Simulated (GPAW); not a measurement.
**Energy-loss spectra of CdTe at finite momentum**

Wanted: the plasmon energy of CdTe and how it moves with q. The cell comes from an older database entry, whose edges can differ from later determinations, mostly by under a per cent.

Method: DFT, PBE, plane-wave PAW (GPAW data sets), scalar-relativistic, RPA, finite momentum transfer, in GPAW 26.7.0.

The database entry behind the starting cell differs from later determinations by our own check (an axis about 1.1 % short against later determinations), so it need not match the best structure at ambient conditions.

### 1. The starting structure

The structure is cubic, space group F-43m (No. 216). The conventional cell has a = 6.410 Å, b = 6.410 Å, c = 6.410 Å, α = 90.00°, β = 90.00°, γ = 90.00°. Nearest to Te lie 4 Cd at 2.78 Å. Cd has 4 Te at 2.78 Å nearest. Farther neighbours and most contacts between anions are not listed.

Structure file:

```
Te Cd
1.0
     0.00000    3.20500    3.20500
     3.20500    0.00000    3.20500
     3.20500    3.20500    0.00000
Te Cd
1 1
Direct
  0.75000 0.75000 0.75000
  0.00000 0.00000 0.00000
```

### 2. Loss at finite momentum

The inverse dielectric function at finite momentum is what electrons and inelastic X-rays measure.

Contents of eels.py:

```python
import numpy as np
from gpaw.response.df import DielectricFunction

df = DielectricFunction('full.gpw', frequencies={'type': 'nonlinear', 'domega0': 0.03, 'omega2': 8},
                        ecut=50,
                        eta=0.15,
                        nbands=40,
                        txt='df.txt')
for i, q_c in enumerate([[0.1111111111, 0.0000000000, 0.0000000000], [0.2222222222, 0.0000000000, 0.0000000000], [0.3333333333, 0.0000000000, 0.0000000000], [0.4444444444, 0.0000000000, 0.0000000000]]):
    df.get_eels_spectrum(xc='RPA', q_c=np.array(q_c), filename=f'eels_{i}.csv')
```

Run with:

```console
$ OMP_NUM_THREADS=1 python eels.py
```

Numbers of over 12 decimals in the logs are rounded to 6 here.

Log:

```text
Using integrator: PointIntegrator
NonLinearFrequencyDescriptor(from 0.000 to 42.921 eV, 445 points)
Nonperiodic BCs:  [False False False]
Using integrator: PointIntegrator
NonLinearFrequencyDescriptor(from 0.000 to 42.921 eV, 445 points)
Nonperiodic BCs:  [False False False]

Calculating chi0 body with:
    Ground state adapter containing:
    Number of spins: 1
    Number of kpoints: 729
    Number of irreducible kpoints: 35
    Number of completely occupied states: 9
    Number of partially occupied states: 9

    Linear response parametrization:
    q_c: [0.1111111111, 0.0, 0.0]
    Number of frequency points: 445
    Planewave cutoff: 50.0
    Number of bands: 40
    Number of planewaves: 59
    Broadening (eta): 0.15

Integrating chi0 body.

Symmetries of q_c:
    Direct symmetries (Uq -> q): 6
    Indirect symmetries (TUq -> q): 0
In total 6 allowed symmetries.

165 groups of equivalent kpoints. 77.366255% reduction.

Integral kind: spectral function
```

It took 42 s on 1 thread of Intel Xeon Platinum 8488C (Sapphire Rapids), shared host; peak memory 0.3 GiB.

This step gave:

* centre of weight of the strongest loss peak in the window: 14.41 eV

The momentum lies along (-0.58, 0.58, 0.58); shown as far as the bands summed reach, 29 eV. Loss function −Im 1/ε(q,E) against energy loss; read off at these points:

```csv
energy loss (eV),q = 0.19 Å⁻¹,q = 0.38 Å⁻¹,q = 0.57 Å⁻¹,q = 0.75 Å⁻¹
0.0,0,0,0,0
1.0,0.00300,0.00198,0.00151,0.00123
2.0,0.0269,0.00637,0.00378,0.00299
3.0,0.0502,0.0233,0.0124,0.00938
4.0,0.0803,0.0745,0.0481,0.0255
5.0,0.100,0.0965,0.0856,0.0614
6.0,0.160,0.144,0.135,0.112
7.0,0.212,0.186,0.166,0.150
8.0,0.266,0.304,0.230,0.208
9.0,0.481,0.394,0.337,0.227
10.0,0.659,0.579,0.514,0.365
11.0,1.02,0.801,0.689,0.617
12.0,1.26,1.14,0.795,0.597
12.3,1.40,1.21,0.886,0.695
13.0,1.23,1.12,0.937,0.606
14.0,1.35,1.20,0.990,0.743
15.0,1.56,1.45,1.21,1.07
15.8,1.30,1.32,1.41,1.18
16.0,1.19,1.25,1.38,1.22
17.0,1.18,1.26,1.25,1.10
17.6,0.968,1.06,1.15,1.28
18.0,0.822,0.900,1.00,1.13
19.0,0.829,0.878,0.907,0.914
20.0,0.820,0.823,0.804,0.833
21.0,0.821,0.816,0.842,0.880
22.0,0.589,0.596,0.639,0.678
23.0,0.667,0.651,0.664,0.695
24.0,0.494,0.508,0.528,0.555
25.0,0.534,0.547,0.571,0.593
26.0,0.444,0.425,0.432,0.461
27.0,0.407,0.405,0.401,0.421
28.0,0.441,0.425,0.426,0.427
```

The loss function −Im 1/ε(q,E) (q = 0.19 Å⁻¹) has its highest peak at 15.1 eV.

### 3. Outcome

```
centre of weight of the strongest loss peak in the window (loss at finite momentum, q = 0.19 per Å) : 14.4 eV
```

**Reading.** At q = 0.19 Å⁻¹ the loss function has distinct maxima near 11.1 eV, 12.3 eV, 13.8 eV and 15.1 eV. Loss at finite momentum: the centre of weight of the main loss peak, taken over the points above half height, moves from 14.4 eV at q = 0.19 Å⁻¹ to 17.5 eV at 0.75 Å⁻¹. Heights and fine structure depend on the k-mesh and the broadening typed. Spin-orbit coupling is left out although heavy atoms are present. The window ends at 29 eV, and stronger loss can lie above it. Excitons are missing, and the PBE gap sets the onset of loss too low as a rule.

[Machine, clock and banner lines and Python warnings are left out of the logs.]

[Logs are printed without paths, hosts, clocks, repeated set-up lines and the standing remarks that a program may print on its own settings, such as how far it seeks lower states.]

[Hosts, paths, dates, database ids (printed as entryN), source tags and the programs' standing remarks are cut or masked in the printed files.]
